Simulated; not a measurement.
# Preparing LaNbO4 (C2/c) as a host crystal, part 2 of 4

Aim: the runs on the perfect crystal LaNbO4 (C2/c) that a defect calculation needs first.

Plane-wave PAW DFT, LDA; relaxation of the host's cell and atoms (the session's first sound run).

So far: Set-up; Host cell relaxation.

### Step 3. Dielectric tensors of the host

The response to a uniform electric field gives the electronic dielectric tensor.

This step: plane-wave PAW DFPT, PBEsol; dielectric tensors, Born charges and zone-centre modes of the host.

Input file eps/input.yaml:

```yaml
crystal:
  lattice:
    - [3.5788234939, -5.6333765763, 0.0346514914]
    - [3.5788234939, 5.6333765763, 0.0346514914]
    - [-3.2996858865, 0.0, 3.8901159633]
  atoms:
    - { symbol: La, position: [0.6314515969, 0.3685484031, 0.75] }
    - { symbol: La, position: [0.3685484031, 0.6314515969, 0.25] }
    - { symbol: Nb, position: [0.098126529, 0.901873471, 0.75] }
    - { symbol: Nb, position: [0.901873471, 0.098126529, 0.25] }
    - { symbol: O, position: [0.7984677505, 0.7375102985, 0.3019856857] }
    - { symbol: O, position: [0.2624897015, 0.2015322495, 0.1980143143] }
    - { symbol: O, position: [0.2015322495, 0.2624897015, 0.6980143143] }
    - { symbol: O, position: [0.7375102985, 0.7984677505, 0.8019856857] }
    - { symbol: O, position: [0.0562581493, 0.6451411214, 0.8380141612] }
    - { symbol: O, position: [0.3548588786, 0.9437418507, 0.6619858388] }
    - { symbol: O, position: [0.9437418507, 0.3548588786, 0.1619858388] }
    - { symbol: O, position: [0.6451411214, 0.0562581493, 0.3380141612] }
basis:
  ecutwfc: 420
hamiltonian:
  xc: pbesol
kpoints:
  mp_grid: { grid: [5, 5, 6] }
scf:
  occupations: { method: fixed }
  max_iter: 100
phonons:
  method: dfpt
  dielectric: true
  rigid_motions: translations
```

Started as:

```sh
dft run input.yaml --threads 4 --pin off --max-ram 7536MiB --backend cpu --events-out ev --progress --plain --runs-dir out
```

Numbers of over 12 decimals in the logs are rounded to 6 here.

The program printed:

```text
[...]
Crystal: 12 atoms, lattice volume = 158.144 Å³
Basis set: ecut = 420 eV, 3079 PW (Γ), exchange–correlation on 90×90×72 points (8 copies of the dense FFT grid, shifted against one another)
Bands: 60, of which v1, the nominal top of the filled ones, is band 48 counted from 1 (47 counted from 0)
Symmetry: 4 space group operations
k-points: 76 of 150 (irreducible under 1 space group operation, time reversal used)
[...]
SCF iter   1: F=—  HF=-25818.233658 eV  |F-HF|=—  |Δ(HF+E_count)|=         —  Δρ=1.67e-2  dr2=3.76e-1  ethr=1.77e-3  ⟨swp⟩=4.2  Hψ=15320  notcnv=0  defer=734
[...]
SCF iter  10: F=-25818.150413 eV  HF=-25818.150413 eV  |F-HF|=3.27e-11  |Δ(HF+E_count)|=   1.15e-9  Δρ=1.69e-7  dr2=8.48e-11  ethr=1.00e-12  ⟨swp⟩=19.0  Hψ=36759  notcnv=0
SCF 1 converged in 10 iterations: F = -25818.150413 eV  dr2 = 8.48e-11
[...]
NSCF: frozen V_eff on 10 k-points
DFPT response loops at Γ: preconditioner auto → Resta (q_TF=auto, 2.511 Å⁻¹)  ε∞=4.1 (no band partly filled); β = 1.00, the filter's whole step (`scf.mixing.beta` (0.50) is not read by the response loops at its default; [...]
SCF converged after 10 iterations
Free energy (F): -25818.150413 eV
[...]
Internal energy: -25818.150413 eV  (E = F + TS)
E sigma→0 (E₀):  -25818.150413 eV
Fermi energy:    9.612645 eV
[...]
--- Band table (eV; the first three rows and the last of 76) ---
[...]
[... further k-points left out ...]
--- Phonons (Γ-DFPT): 12 representative perturbations + reference, on 76 of 150 k-points (Σ response iterations 54) ---
  k mesh reduced under 1 symmetry operation, with k and −k counted as one. Each operation leaves every solved perturbation unchanged. A smaller set is not considered because the run solves the response to a homogeneous field
  ASR residual: 7.511e-5 → 0.000e0 eV/Å²; symmetrization residual: 2.616e-6 eV/Å²
  ASR residual per site (eV/Å²): 6.12e-5 6.12e-5 7.25e-5 7.25e-5 6.96e-5 6.96e-5 6.96e-5 6.96e-5 7.51e-5 7.51e-5 7.51e-5 7.51e-5
  Γ frequencies (cm⁻¹): 0.00 0.00 0.00 116.63 128.19 135.48 139.70 159.87 174.27 190.03 194.44 195.62 217.51 219.96 224.59 245.59 264.13 288.26 312.90 323.80 328.84 348.93 368.34 399.08 413.87 415.81 442.72 512.76 565.46 615.61 620.02 639.18 641.10 663.47 [...]
  ε∞ (high-frequency dielectric tensor):
        5.201758    -0.000000    -0.266345
       -0.000000     4.830245    -0.000000
       -0.266345    -0.000000     4.997772
  ε⁰ (static dielectric tensor: ions relaxed, cell fixed):
       26.346245     0.000000    -8.566034
        0.000000    15.075155    -0.000000
       -8.566034    -0.000000    22.952856
  ε⁰ − ε∞ (ionic part):
       21.144487     0.000000    -8.299689
        0.000000    10.244910    -0.000000
       -8.299689    -0.000000    17.955084
  softest optical mode at Γ: 116.63 cm⁻¹; the repairs (sum rule, projections) moved no ω² at Γ by more than (2.02 cm⁻¹)²
  Born effective charges Z* (e; rows j = field, columns β = displacement):
    site 0:
         4.90033   -0.00000    0.10161
        -0.00000    4.30598   -0.00000
         0.61302   -0.00000    4.62811
    site 1:
         4.90033   -0.00000    0.10161
        -0.00000    4.30598   -0.00000
         0.61302   -0.00000    4.62811
    site 2:
         5.88280   -0.00000   -0.91031
        -0.00000    5.49025   -0.00000
        -1.40982   -0.00000    5.59976
    site 3:
         5.88280   -0.00000   -0.91031
        -0.00000    5.49025   -0.00000
        -1.40982   -0.00000    5.59976
    site 4:
        -1.88757   -0.14317    0.00034
        -0.06321   -2.16137    0.61834
        -0.03006    0.62211   -3.62641
    site 5:
        -1.88757    0.14317    0.00034
         0.06321   -2.16137   -0.61834
        -0.03006   -0.62211   -3.62641
    site 6:
        -1.88757   -0.14317    0.00034
        -0.06321   -2.16137    0.61834
        -0.03006    0.62211   -3.62641
    site 7:
        -1.88757    0.14317    0.00034
         0.06321   -2.16137   -0.61834
        -0.03006   -0.62211   -3.62641
    site 8:
        -3.50400   -1.14354    0.40402
        -1.04746   -2.73675    0.71837
         0.42846    0.66507   -1.48753
    site 9:
        -3.50400    1.14354    0.40402
         1.04746   -2.73675   -0.71837
         0.42846   -0.66507   -1.48753
    site 10:
        -3.50400   -1.14354    0.40402
[...]
site 11:
[...]
Z* charge neutrality: 2.623e-5 e pre-enforcement
  k-mesh period / interband length: 30.6 Å / 1.32 Å = 23.18 at k = (0.0000, 0.0000, 0.0000), direct gap 3.859 eV — 14 or more, which is no proof of convergence
  optical modes at Γ without the LO–TO term, one row a degenerate level:
      ω (cm⁻¹)  modes    IR ((D/Å)²/amu)
[...]
optical modes at Γ + LO–TO along q̂ = [1.0000, 0.0000, 0.0000]:
      ω (cm⁻¹)  modes    IR ((D/Å)²/amu)
[...]
optical modes at Γ + LO–TO along q̂ = [0.0000, 1.0000, 0.0000]:
      ω (cm⁻¹)  modes    IR ((D/Å)²/amu)
[...]
optical modes at Γ + LO–TO along q̂ = [0.0000, 0.0000, 1.0000]:
      ω (cm⁻¹)  modes    IR ((D/Å)²/amu)
[...]
413.87      1            24.1360
        415.81      1             0.0000
        442.72      1             0.0000
        512.76      1             2.6271
        615.61      1            44.7162
        620.02      1             0.0000
        635.40      1            68.1420
        641.10      1             0.0000
        663.47      1             0.0000
        773.80      1           115.9441
        776.12      1             7.5848
        796.19      1             0.0000
```

Elapsed: 6.2 min, on 4 threads of AMD EPYC 9R14 (Zen 4), shared host; peak memory 3.2 GiB; 24 min of CPU time.

Electronic dielectric tensor:

```
 5.20  0.00 -0.27
 0.00  4.83  0.00
-0.27  0.00  5.00
```

Static dielectric tensor:

```
26.35  0.00 -8.57
 0.00 15.08  0.00
-8.57  0.00 22.95
```

The principal values of the electronic dielectric tensor are 4.81, 4.83 and 5.38. The principal values of the static dielectric tensor are 15.08, 15.92 and 33.38.

### Step 4. Primitive cell on a dense mesh

A dense mesh gives the host's converged energy, against which the supercell's sampling is tested.

This step: plane-wave PAW DFT, LDA; single point of the host's primitive cell on a dense mesh.

dense/input.yaml, as its differences from eps/input.yaml of step 3:

```diff
@@ -20,12 +20,9 @@
   ecutwfc: 420
+  xc_grid: 2
 hamiltonian:
-  xc: pbesol
+  xc: lda
 kpoints:
-  mp_grid: { grid: [5, 5, 6] }
+  mp_grid: { grid: [6, 6, 7] }
 scf:
-  occupations: { method: fixed }
-  max_iter: 100
-phonons:
-  method: dfpt
-  dielectric: true
-  rigid_motions: translations
+  occupations: { method: fermi_dirac, width: 0.01 }
+  max_iter: 80
```

The program printed:

```text
[...]
Crystal: 12 atoms, lattice volume = 158.144 Å³
Basis set: ecut = 420 eV, 3079 PW (Γ), exchange–correlation on 90×90×72 points (8 copies of the dense FFT grid, shifted against one another)
Bands: 60, of which v1, the nominal top of the filled ones, is band 48 counted from 1 (47 counted from 0)
Symmetry: 4 space group operations
[...]
k-points: 76 of 252
[...]
SCF iter   1: F=—  HF=-25498.114178 eV  |F-HF|=—  |Δ(HF+E_count)|=         —  Δρ=1.76e-2  dr2=4.52e-1  ethr=1.77e-3  ⟨swp⟩=6.8  Hψ=18707  notcnv=0  defer=10
[...]
SCF iter   8: F=-25498.011238 eV  HF=-25498.011238 eV  |F-HF|=5.57e-9  |Δ(HF+E_count)|=   1.48e-7  Δρ=2.92e-6  dr2=1.92e-8  ethr=1.65e-10  ⟨swp⟩=3.0  Hψ=8589  notcnv=0
SCF 1 converged in 8 iterations: F = -25498.011238 eV  dr2 = 1.92e-8
[...]
SCF converged after 8 iterations
Free energy (F): -25498.011238 eV
[...]
Internal energy: -25498.011238 eV  (E = F + TS)
E sigma→0 (E₀):  -25498.011238 eV
Fermi energy:    11.151406 eV
[...]
```

The job ended after 4.8 s (4 threads; peak memory 0.92 GiB).

### Step 5. Self-consistent run

This step: plane-wave PAW DFT, LDA; single point of the defect-free supercell, a test of its k-points.

System of this step: LaNbO4 (C2/c). The cell holds 48 atoms: 8 La, 8 Nb and 32 O. Cell: a = 7.158 Å, b = 11.267 Å, c = 10.202 Å, α = 90.0°, β = 129.8°, γ = 90.0°.

Input file pristine.sampling/input.yaml:

```yaml
crystal:
  lattice:
    - [7.1576469877, 0.0, 0.0693029827]
    - [0.0, 11.2667531525, 0.0]
    - [-6.599371773, 0.0, 7.7802319265]
  atoms:
    - { symbol: La, position: [0.0, 0.3685484031, 0.375] }
    - { symbol: La, position: [0.5, 0.8685484031, 0.375] }
    - { symbol: La, position: [0.0, 0.6314515969, 0.125] }
    - { symbol: La, position: [0.5, 0.1314515969, 0.125] }
    - { symbol: Nb, position: [0.0, 0.901873471, 0.375] }
    - { symbol: Nb, position: [0.5, 0.401873471, 0.375] }
    - { symbol: Nb, position: [0.0, 0.098126529, 0.125] }
    - { symbol: Nb, position: [0.5, 0.598126529, 0.125] }
    - { symbol: O, position: [0.2679890245, 0.469521274, 0.1509928428] }
    - { symbol: O, position: [0.7679890245, 0.969521274, 0.1509928428] }
    - { symbol: O, position: [0.2320109755, 0.969521274, 0.0990071572] }
    - { symbol: O, position: [0.7320109755, 0.469521274, 0.0990071572] }
    - { symbol: O, position: [0.2320109755, 0.030478726, 0.3490071572] }
    - { symbol: O, position: [0.7320109755, 0.530478726, 0.3490071572] }
    - { symbol: O, position: [0.2679890245, 0.530478726, 0.4009928428] }
    - { symbol: O, position: [0.7679890245, 0.030478726, 0.4009928428] }
    - { symbol: O, position: [0.3506996353, 0.2944414861, 0.4190070806] }
    - { symbol: O, position: [0.8506996353, 0.7944414861, 0.4190070806] }
    - { symbol: O, position: [0.1493003647, 0.7944414861, 0.3309929194] }
    - { symbol: O, position: [0.6493003647, 0.2944414861, 0.3309929194] }
    - { symbol: O, position: [0.1493003647, 0.2055585139, 0.0809929194] }
    - { symbol: O, position: [0.6493003647, 0.7055585139, 0.0809929194] }
    - { symbol: O, position: [0.3506996353, 0.7055585139, 0.1690070806] }
    - { symbol: O, position: [0.8506996353, 0.2055585139, 0.1690070806] }
    - { symbol: La, position: [0.0, 0.3685484031, 0.875] }
    - { symbol: La, position: [0.5, 0.8685484031, 0.875] }
    - { symbol: La, position: [0.0, 0.6314515969, 0.625] }
    - { symbol: La, position: [0.5, 0.1314515969, 0.625] }
    - { symbol: Nb, position: [0.0, 0.901873471, 0.875] }
    - { symbol: Nb, position: [0.5, 0.401873471, 0.875] }
    - { symbol: Nb, position: [0.0, 0.098126529, 0.625] }
    - { symbol: Nb, position: [0.5, 0.598126529, 0.625] }
    - { symbol: O, position: [0.2679890245, 0.469521274, 0.6509928428] }
    - { symbol: O, position: [0.7679890245, 0.969521274, 0.6509928428] }
    - { symbol: O, position: [0.2320109755, 0.969521274, 0.5990071572] }
    - { symbol: O, position: [0.7320109755, 0.469521274, 0.5990071572] }
    - { symbol: O, position: [0.2320109755, 0.030478726, 0.8490071572] }
    - { symbol: O, position: [0.7320109755, 0.530478726, 0.8490071572] }
    - { symbol: O, position: [0.2679890245, 0.530478726, 0.9009928428] }
    - { symbol: O, position: [0.7679890245, 0.030478726, 0.9009928428] }
    - { symbol: O, position: [0.3506996353, 0.2944414861, 0.9190070806] }
    - { symbol: O, position: [0.8506996353, 0.7944414861, 0.9190070806] }
    - { symbol: O, position: [0.1493003647, 0.7944414861, 0.8309929194] }
    - { symbol: O, position: [0.6493003647, 0.2944414861, 0.8309929194] }
    - { symbol: O, position: [0.1493003647, 0.2055585139, 0.5809929194] }
    - { symbol: O, position: [0.6493003647, 0.7055585139, 0.5809929194] }
    - { symbol: O, position: [0.3506996353, 0.7055585139, 0.6690070806] }
    - { symbol: O, position: [0.8506996353, 0.2055585139, 0.6690070806] }
basis:
  ecutwfc: 420
  xc_grid: 2
hamiltonian:
  xc: lda
kpoints:
  mp_grid: { grid: [1, 1, 1] }
scf:
  occupations: { method: fermi_dirac, width: 0.01 }
  max_iter: 80
```

The program printed:

```text
[...]
Crystal: 48 atoms, lattice volume = 632.578 Å³
Basis set: ecut = 420 eV, 12307 PW (Γ), exchange–correlation on 96×160×144 points (8 copies of the dense FFT grid, shifted against one another)
Bands: 240, of which v1, the nominal top of the filled ones, is band 192 counted from 1 (191 counted from 0)
Symmetry: 16 space group operations
[...]
k-points: 1
[...]
SCF iter   1: F=—  HF=-101990.620696 eV  |F-HF|=—  |Δ(HF+E_count)|=         —  Δρ=1.59e-2  dr2=1.40e0  ethr=1.77e-3  ⟨swp⟩=7.0  Hψ=965  notcnv=0  defer=12
[...]
SCF iter   8: F=-101990.284678 eV  HF=-101990.284678 eV  |F-HF|=1.99e-8  |Δ(HF+E_count)|=   8.08e-7  Δρ=3.14e-6  dr2=9.06e-8  ethr=1.65e-10  ⟨swp⟩=3.0  Hψ=516  notcnv=0
SCF 1 converged in 8 iterations: F = -101990.284678 eV  dr2 = 9.06e-8
[...]
SCF converged after 8 iterations
Free energy (F): -101990.284678 eV
[...]
Internal energy: -101990.284678 eV  (E = F + TS)
E sigma→0 (E₀):  -101990.284678 eV
Fermi energy:    11.160466 eV
[...]
```

It took 2.3 s on 4 threads; peak memory 0.83 GiB; 7.8 s of CPU time.

This step gave:

| Property | Result |
| --- | --- |
| energy over dense mesh | 0.03667 eV/atom |

[end of part 2 of 4]

[Logs are printed without paths, hosts, clocks, repeated set-up lines and the standing remarks that a program may print on its own settings, such as how far it seeks lower states.]

[Hosts, paths, dates, database ids (printed as entryN), source tags and the programs' standing remarks are cut or masked in the printed files.]

[Runs of the host that timed out are not shown.]

[For some hosts the program warned that the k-mesh of the response run may be too coarse for force constants and the static dielectric constant; such warnings are not always shown.]
